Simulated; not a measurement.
# Band extrema and thermoelectric coefficients of KTaO3

Aim: where do the bands of KTaO3 have their extrema, how heavy are electrons and holes, and what Seebeck coefficient follows?

Calculated with an electronic-structure code; DFT PBEsol, scalar-relativistic, plane waves, PAW; PAW set soft_1.

## Step 1: The starting structure

It takes space group Pm-3m (No. 221, cubic). The conventional cell has a = 3.988 Å, b = 3.988 Å, c = 3.988 Å, α = 90.00°, β = 90.00°, γ = 90.00°. Nearest to K lie 12 O at 2.82 Å. Ta has 6 O at 1.99 Å nearest. Nearest to O lie 2 Ta at 1.99 Å and 4 K at 2.82 Å. Farther neighbours and most contacts between anions are not listed.

As a file:

```cif
data_structure
_symmetry_space_group_name_H-M 'Pm-3m'
_symmetry_Int_Tables_number 221
_cell_length_a 3.9883
_cell_length_b 3.9883
_cell_length_c 3.9883
_cell_angle_alpha 90.000
_cell_angle_beta 90.000
_cell_angle_gamma 90.000
_cell_volume 63.44
loop_
_atom_site_label
_atom_site_type_symbol
_atom_site_symmetry_multiplicity
_atom_site_Wyckoff_symbol
_atom_site_fract_x
_atom_site_fract_y
_atom_site_fract_z
_atom_site_occupancy
K1 K 1 b 0.50000 0.50000 0.50000 1
Ta1 Ta 1 a 0.00000 0.00000 0.00000 1
O1 O 3 d 0.50000 0.00000 0.00000 1
```

## Step 2: A first look on a coarse mesh

A coarse mesh with broad smearing shows cheaply whether there is a gap and how far the cell is from rest. The later settings follow from it.

Contents of input.yaml:

```yaml
crystal:
  lattice:
    - [3.9883, 0.0, 0.0]
    - [0.0, 3.9883, 0.0]
    - [0.0, 0.0, 3.9883]
  atoms:
    - { symbol: K, position: [0.5, 0.5, 0.5] }
    - { symbol: Ta, position: [0.0, 0.0, 0.0] }
    - { symbol: O, position: [0.5, 0.0, 0.0] }
    - { symbol: O, position: [0.0, 0.5, 0.0] }
    - { symbol: O, position: [0.0, 0.0, 0.5] }
kpoints:
  mp_grid: { grid: [4, 4, 4] }
hamiltonian:
  xc: pbesol
  pseudopotentials: { kind: paw, paw: { folder: soft_1 }, xc_functional: pbe }
scf:
  occupations: { method: gaussian, width: 0.1 }
output:
  forces: true
  stress: true
  eigenvalues: true
basis:
  ecutwfc: 600.0
```

Command:

```console
dft run input.yaml --threads 4 --pin off --max-ram 10240MiB --backend cpu --events-out ev --progress --plain --runs-dir out
```

Numbers of over 12 decimals in the logs are rounded to 6 here.

What it wrote:

```text
Engine: dft, aarch64-unknown-linux-gnu
Pseudopotentials: kind: paw
Pseudopotential: K, paw, valence charge 9, recommended cutoff 420 eV (normal), soft_1/K.paw
Pseudopotential: Ta, paw, valence charge 13, recommended cutoff 420 eV (normal), soft_1/Ta.paw
Pseudopotential: O, paw, valence charge 6, recommended cutoff 420 eV (normal), soft_1/O.paw
Functional definition: PBEsol
  exchange = pbesol_x
  correlation = pbesol_c
Crystal: 5 atoms, lattice volume = 63.440 Å³
Basis set: ecut = 600 eV, 2103 PW (Γ), exchange–correlation on 64×64×64 points (8 copies of the dense FFT grid, shifted against one another)
Bands: 25, of which v1, the nominal top of the filled ones, is band 20 counted from 1 (19 counted from 0)
Symmetry: 48 space group operations
Space group: Pm-3m (ITA 221), of the structure as read, at distance tolerance 4.0e-5 Å
k-points: 10 of 64
Non-local potential: K, projectors of the file, l = 0: 3, l = 1: 2, l = 2: 2
Non-local potential: Ta, projectors of the file, l = 0: 3, l = 1: 2, l = 2: 2, l = 3: 1
Non-local potential: O, projectors of the file, l = 0: 2, l = 1: 2, l = 2: 1
PAW form: soft (Blöchl's): semilocal exchange-correlation on the pseudo side does not see the compensation charge
PAW frozen core: K, regenerated for the run's functional, and the local potential with it (the file was generated under x = pbe(κ = 0.804, μ = 0.219515), c = pbe(β = 0.066725))
PAW frozen core: Ta, regenerated for the run's functional, and the local potential with it (the file was generated under x = pbe(κ = 0.804, μ = 0.219515), c = pbe(β = 0.066725))
PAW frozen core: O, regenerated for the run's functional, and the local potential with it (the file was generated under x = pbe(κ = 0.804, μ = 0.219515), c = pbe(β = 0.066725))
PAW one-centre angular grid: K, 110 points (default); XC on 64 Gauss nodes
PAW one-centre angular grid: Ta, 590 points (default); XC on 64 Gauss nodes
PAW one-centre angular grid: O, 110 points (default); XC on 64 Gauss nodes
Initial density: superposition of atomic densities (chi_scale 0.1, normalization cell, long waves kept (reshape's long-wave potential 0.00 eV rms))
Initial wavefunctions: pseudopotential atomic-orbital guess
Functional: x = pbesol(κ = 0.804, μ = 0.123457), c = pbesol(β = 0.046)
SCF iter   1: F=—  HF=-13012.475075 eV  |F-HF|=—  |Δ(HF+E_count)|=         —  Δρ=5.51e-2  dr2=1.73e0  ethr=3.10e-3  ⟨swp⟩=6.1  Hψ=1198  notcnv=0
preconditioner: auto → Resta (q_TF=auto, 2.526 Å⁻¹)  ε∞=4.5  [insulator: Δε(μ)=2.463 eV  Ē_g=13.660 eV  σ=0.100 eV  W_gap=1.00  n_scr=18 (ndim 8)  ℏωp=25.5 eV  f_vac=0.000  D(μ)=0.00/eV (n_scr^D=0)  ε∞_Penn≈4.5]
SCF iter   2: F=—  HF=-13012.121032 eV  |F-HF|=—  |Δ(HF+E_count)|=   3.54e-1  Δρ=2.88e-2  dr2=4.87e-1  ethr=3.10e-3  ⟨swp⟩=2.2  Hψ=491  notcnv=0  defer=10
SCF iter   3: F=—  HF=-13012.016395 eV  |F-HF|=—  |Δ(HF+E_count)|=   1.05e-1  Δρ=5.72e-3  dr2=1.75e-2  ethr=1.22e-3  ⟨swp⟩=2.8  Hψ=448  notcnv=0  defer=10
SCF iter   4: F=—  HF=-13012.019073 eV  |F-HF|=—  |Δ(HF+E_count)|=   2.68e-3  Δρ=4.93e-3  dr2=1.28e-2  ethr=4.36e-5  ⟨swp⟩=2.0  Hψ=418  notcnv=0  defer=10
SCF iter   5: F=—  HF=-13012.016302 eV  |F-HF|=—  |Δ(HF+E_count)|=   2.77e-3  Δρ=7.65e-4  dr2=2.31e-4  ethr=3.20e-5  ⟨swp⟩=2.0  Hψ=383  notcnv=0  defer=10
SCF iter   6: F=—  HF=-13012.016431 eV  |F-HF|=—  |Δ(HF+E_count)|=   1.29e-4  Δρ=1.12e-4  dr2=6.07e-6  ethr=5.77e-7  ⟨swp⟩=2.0  Hψ=400  notcnv=0  defer=10
SCF iter   7: F=—  HF=-13012.016556 eV  |F-HF|=—  |Δ(HF+E_count)|=   1.24e-4  Δρ=1.91e-5  dr2=1.46e-7  ethr=1.52e-8  ⟨swp⟩=2.5  Hψ=448  notcnv=0  defer=10
SCF iter   8: F=-13012.016556 eV  HF=-13012.016556 eV  |F-HF|=7.14e-9  |Δ(HF+E_count)|=   2.77e-7  Δρ=2.90e-6  dr2=4.60e-9  ethr=2.50e-10  ⟨swp⟩=10.7  Hψ=1192  notcnv=0
SCF 1 converged in 8 iterations: F = -13012.016556 eV  dr2 = 4.60e-9
  greatest PAW one-centre occupation: 0.999 electrons in one spin orbital (limit 2), on the Ta atom at site 1 (counted from 0), in its partial waves of l = 0
SCF converged after 8 iterations
Free energy (F): -13012.016556 eV
Harris-Foulkes:  -13012.016556 eV  (|F-HF|=7.14e-9)
Internal energy: -13012.016556 eV  (E = F + TS)
E sigma→0 (E₀):  -13012.016556 eV
Fermi energy:    9.654460 eV
--- Per-component energies (eV) ---
  E_band       = -258.390345
  E_kinetic    = 1147.219827
  E_local      = -2212.952642  (includes V_loc(G=0)·N_el)
  E_nonlocal   = 165.145388
  E_hartree    = 788.162134
  E_xc         = -663.996341
  E_vxc        = -669.044660  (∫ρ·V_xc dr)
  E_paw        = -9414.685628  (= ΣΔE_a)
  E_vpaw       = -265.083198  (= ΣTr[D̂ρ^β])
  E_aug_tail   = 0.000627  (compensation charges beyond the density's cutoff)
  E_ewald      = -2821.337382
  E_core_change = 0.427462  (= ΣΔE_core)
  E_smearing   = -0.000000  (= −TS)
  E_closure    = 0.000000  (closes the sum)
  Σ components = -13012.016556   (vs F -13012.016556, Δ=0.00e0)
--- Forces (eV/Å), atoms counted from 1 ---
  atom   1  K      0.00000000    -0.00000000    -0.00000000
  atom   2  Ta    -0.00000000     0.00000000    -0.00000000
  atom   3  O      0.00000000    -0.00000000     0.00000000
  atom   4  O      0.00000000     0.00000000    -0.00000000
  atom   5  O      0.00000000    -0.00000000     0.00000000
  max |Σ_I F_I| component: 1.93e-29 eV/Å
--- Stress (GPa, compression-positive) ---
       -0.589916       0.000000       0.000000
        0.000000      -0.589916       0.000000
        0.000000       0.000000      -0.589916
  P = ⅓ Tr σ = -0.5899 GPa (-5.899 kbar)
--- Band table (eV; the first three rows and the last of 10) ---
  k-point 0: bands = [... 16 lower, 7.5188, 7.9653, 7.9653, 7.9653, 10.7153, 10.7153, 10.7153, 15.0417, ... 1 higher]
  k-point 1: bands = [... 16 lower, 6.8980, 7.2726, 7.8036, 7.8036, 10.7943, 12.2305, 12.2305, 15.4152, ... 1 higher]
  k-point 2: bands = [... 16 lower, 6.4204, 7.0469, 7.7385, 7.7385, 10.8771, 13.6013, 13.6013, 15.4318, ... 1 higher]
  k-point 9: bands = [... 16 lower, 4.6580, 8.5935, 8.5935, 8.5935, 15.0670, 15.0670, 15.0670, 17.3838, ... 1 higher]
```

Wall time 0.6 s (4 threads of Arm Neoverse V2, shared host); peak memory 0.36 GiB.

The column dr2 measures how far the density is from self-consistency, as an energy; F and HF (Harris–Foulkes) agree once it is small.

A gap read on the k-mesh alone can miss the band edges.

Numbers from this step:

```
free energy                         : -13012.0166 eV
pressure                            : -0.5899 GPa
energy per atom                     : -2602.4033 eV
volume per atom                     : 12.69 Å³/atom
VBM k                               : -0.5, -0.5, -0.5
CBM k                               : 0, 0, 0
gap on the ground-state mesh        : 2.122 eV
direct gap on the ground-state mesh : 2.750 eV
```

The cell starts near rest (-0.6 GPa), and the mesh shows a gap of 2.12 eV.

## Step 3: Relaxing the structure

Gaps and masses hang on the geometry, which is therefore relaxed at this level first.

input.yaml, the sections that differ from step 2:

```yaml
kpoints:
  mp_grid: { grid: [6, 6, 6] }
scf:
  occupations: { method: gaussian, width: 0.02 }
relax:
  adjacent_minimum: "off"
  f_tol: 0.005
  max_steps: 80
  cell: { stress_tol: 0.05 }
# crystal, hamiltonian, output, basis: as in step 2
```

What it wrote:

```text
[...]
Crystal: 5 atoms, lattice volume = 63.440 Å³
Basis set: ecut = 600 eV, 2103 PW (Γ), exchange–correlation on 64×64×64 points (8 copies of the dense FFT grid, shifted against one another)
Bands: 25, of which v1, the nominal top of the filled ones, is band 20 counted from 1 (19 counted from 0)
Symmetry: 48 space group operations
[...]
k-points: 20 of 216
[...]
SCF iter   1: F=—  HF=-13012.495315 eV  |F-HF|=—  |Δ(HF+E_count)|=         —  Δρ=5.50e-2  dr2=1.72e0  ethr=3.10e-3  ⟨swp⟩=7.0  Hψ=2533  notcnv=0
[...]
SCF iter   8: F=-13012.041104 eV  HF=-13012.041104 eV  |F-HF|=6.94e-9  |Δ(HF+E_count)|=   5.64e-8  Δρ=2.80e-6  dr2=4.29e-9  ethr=2.50e-10  ⟨swp⟩=10.6  Hψ=2250  notcnv=0
SCF 1 converged in 8 iterations: F = -13012.041104 eV  dr2 = 4.29e-9
[...]
relax step   1: F+E_penalty+E_count = -13012.04110390 eV  Δ(F+E_penalty+E_count) = +0.000e0 eV  max|allowed force component| = 6.166e-30 eV/Å  Δτ_max = 0.0000 Å  P = -0.627 GPa  Ω = 63.440 Å³  (8 SCF iters, dr2 threshold 1.00e-7 eV, accepted)
Crystal: 5 atoms, lattice volume = 63.203 Å³
[...]
iter 1 solved again at ethr=4.28e-7 eV; its pass at ethr=3.10e-3 eV (dr2=1.71e-4 eV) is discarded
[...]
SCF iter   4: F=-13012.041489 eV  HF=-13012.041489 eV  |F-HF|=9.71e-8  |Δ(HF+E_count)|=   8.55e-7  Δρ=1.92e-5  dr2=1.71e-7  ethr=1.25e-9  ⟨swp⟩=4.3  Hψ=2337  notcnv=0
SCF 2 converged in 4 iterations: F = -13012.041489 eV  dr2 = 1.71e-7
relax step   2: F+E_penalty+E_count = -13012.04148925 eV  Δ(F+E_penalty+E_count) = -3.853e-4 eV  max|allowed force component| = 5.338e-30 eV/Å  Δτ_max = 0.0000 Å  P = +0.132 GPa  Ω = 63.203 Å³  energy of the carried Pulay correction = +1.721e-5 eV  (4 SCF iters, dr2 threshold 5.00e-7 eV, accepted)
Crystal: 5 atoms, lattice volume = 63.244 Å³
[...]
SCF iter   4: F=-13012.041503 eV  HF=-13012.041503 eV  |F-HF|=4.27e-10  |Δ(HF+E_count)|=   2.97e-8  Δρ=2.10e-6  dr2=1.34e-9  ethr=1.09e-10  ⟨swp⟩=4.2  Hψ=1822  notcnv=0
SCF 3 converged in 4 iterations: F = -13012.041503 eV  dr2 = 1.34e-9
relax step   3: F+E_penalty+E_count = -13012.04150326 eV  Δ(F+E_penalty+E_count) = -1.402e-5 eV  max|allowed force component| = 7.652e-30 eV/Å  Δτ_max = 0.0000 Å  P = -0.000 GPa  Ω = 63.244 Å³  energy of the carried Pulay correction = +1.421e-5 eV  (4 SCF iters, dr2 threshold 4.37e-8 eV, accepted)
[...]
SCF iter   5: F=-13012.041491 eV  HF=-13012.041491 eV  |F-HF|=1.82e-12  |Δ(HF+E_count)|=  2.00e-11  Δρ=1.09e-7  dr2=2.58e-12  ethr=1.00e-12  ⟨swp⟩=4.7  Hψ=1725  notcnv=0
SCF 4 converged in 5 iterations: F = -13012.041491 eV  dr2 = 2.58e-12
relax step   4: F+E_penalty+E_count = -13012.04149127 eV  Δ(F+E_penalty+E_count) = +1.199e-5 eV  max|allowed force component| = 7.192e-30 eV/Å  Δτ_max = 0.0000 Å  P = -0.001 GPa  Ω = 63.244 Å³  stress off target by 5.82e-4 GPa  SCF on the basis re-selected at this cell (its energy is not comparable with the rows above)  (5 SCF iters)
basis re-selected at this cell: Δ(F+E_penalty+E_count) = +1.199e-5 eV, ΔP = -0.000 GPa vs the last step (what re-selecting the basis moved, of the pressure what is left beyond the Pulay correction that the steps carried, after the strain that the cell walked since its last selection, with what the two solves' SCF thresholds leave and, on support functions, any second-order correction that the steps lacked; it is no m [...]
SCF converged after 5 iterations
Free energy (F): -13012.041491 eV
[...]
Internal energy: -13012.041491 eV  (E = F + TS)
E sigma→0 (E₀):  -13012.041491 eV
Fermi energy:    9.702295 eV
[...]
--- Stress (GPa, compression-positive) ---
       -0.000582       0.000000      -0.000000
        0.000000      -0.000582       0.000000
       -0.000000       0.000000      -0.000582
  P = ⅓ Tr σ = -0.0006 GPa (-0.006 kbar)
--- Band table (eV; the first three rows and the last of 20) ---
  k-point 0: bands = [... 16 lower, 7.5509, 8.0038, 8.0038, 8.0038, 10.7748, 10.7748, 10.7748, 15.1065, ... 1 higher]
  k-point 1: bands = [... 16 lower, 7.3179, 7.4242, 7.8898, 7.8898, 10.8143, 11.5838, 11.5838, 15.4949, ... 1 higher]
  k-point 2: bands = [... 16 lower, 6.6655, 7.1876, 7.8062, 7.8062, 10.8962, 12.9768, 12.9768, 15.5152, ... 1 higher]
  k-point 19: bands = [... 16 lower, 4.6895, 8.6298, 8.6298, 8.6298, 15.1464, 15.1464, 15.1464, 17.4336, ... 1 higher]
--- Relaxed structure (3 steps of the walk, 3 accepted, 1 SCFs on fresh bases) ---
  F+E_penalty+E_count = -13012.04149127 eV   max|allowed force component| = 7.192e-30 eV/Å   (the final SCF, on the basis selected at the relaxed cell)
  cell:  # Å, volume = 63.2438 Å³
    - [3.984184, 0, 0]
    - [0, 3.984184, 0.0]
    - [0, 0.0, 3.984184]
  atoms:
    - { symbol: K, position: [0.5, 0.5, 0.5] }
    - { symbol: Ta, position: [0, 0, 0] }
    - { symbol: O, position: [0.5, 0, 0] }
    - { symbol: O, position: [0, 0.5, 0] }
    - { symbol: O, position: [0, 0, 0.5] }
```

The job ended after 2.9 s (4 threads; peak memory 0.42 GiB).

Step by step:

```csv
step,energy less that of the first step (eV),largest force component (eV/Å),pressure (GPa),volume (Å³)
1,0.0000,0.0000,-0.63,63.44
2,-0.0004,0.0000,0.13,63.20
3,-0.0004,0.0000,0.00,63.24
4*,-0.0004,0.0000,0.00,63.24
```

Relaxation steps marked * repeat the geometry before them on a plane-wave basis chosen anew for their cell, so energy and pressure can jump there.

The run keeps the 48 symmetry operations that it works with, so distortions that break them were not tested.

| conventional cell, symmetrised | before | after | change |
| --- | --- | --- | --- |
| a (Å) | 3.988 | 3.984 | -0.1 % |
| b (Å) | 3.988 | 3.984 | -0.1 % |
| c (Å) | 3.988 | 3.984 | -0.1 % |
| volume (Å³/atom) | 12.69 | 12.65 | -0.3 % |

The relaxed structure:

```cif
data_structure
_symmetry_space_group_name_H-M 'P 1'
_symmetry_Int_Tables_number 1
_cell_length_a 3.9842
_cell_length_b 3.9842
_cell_length_c 3.9842
_cell_angle_alpha 90.000
_cell_angle_beta 90.000
_cell_angle_gamma 90.000
_cell_volume 63.24
loop_
_atom_site_label
_atom_site_type_symbol
_atom_site_fract_x
_atom_site_fract_y
_atom_site_fract_z
_atom_site_occupancy
K1 K 0.50000 0.50000 0.50000 1
Ta2 Ta 0.00000 0.00000 0.00000 1
O3 O 0.50000 0.00000 0.00000 1
O4 O 0.00000 0.50000 0.00000 1
O5 O 0.00000 0.00000 0.50000 1
```

Numbers from this step:

| Quantity | Value |
| --- | --- |
| free energy | -13012.0415 eV |
| pressure | -5.82e-4 GPa |
| energy per atom | -2602.4083 eV |
| volume per atom | 12.65 Å³/atom |
| gap on the ground-state mesh | 2.145 eV |
| direct gap on the ground-state mesh | 2.771 eV |

The cell shrank by 0.3 % in volume.

(Part 1 of 3 ends here.)

[Launcher and loader lines and one remark on files are left out of these logs.]

[Logs are printed without paths, hosts, clocks, repeated set-up lines and the standing remarks that a program may print on its own settings, such as how far it seeks lower states.]

[Hosts, paths, dates, database ids (printed as entryN), source tags and the programs' standing remarks are cut or masked in the printed files.]
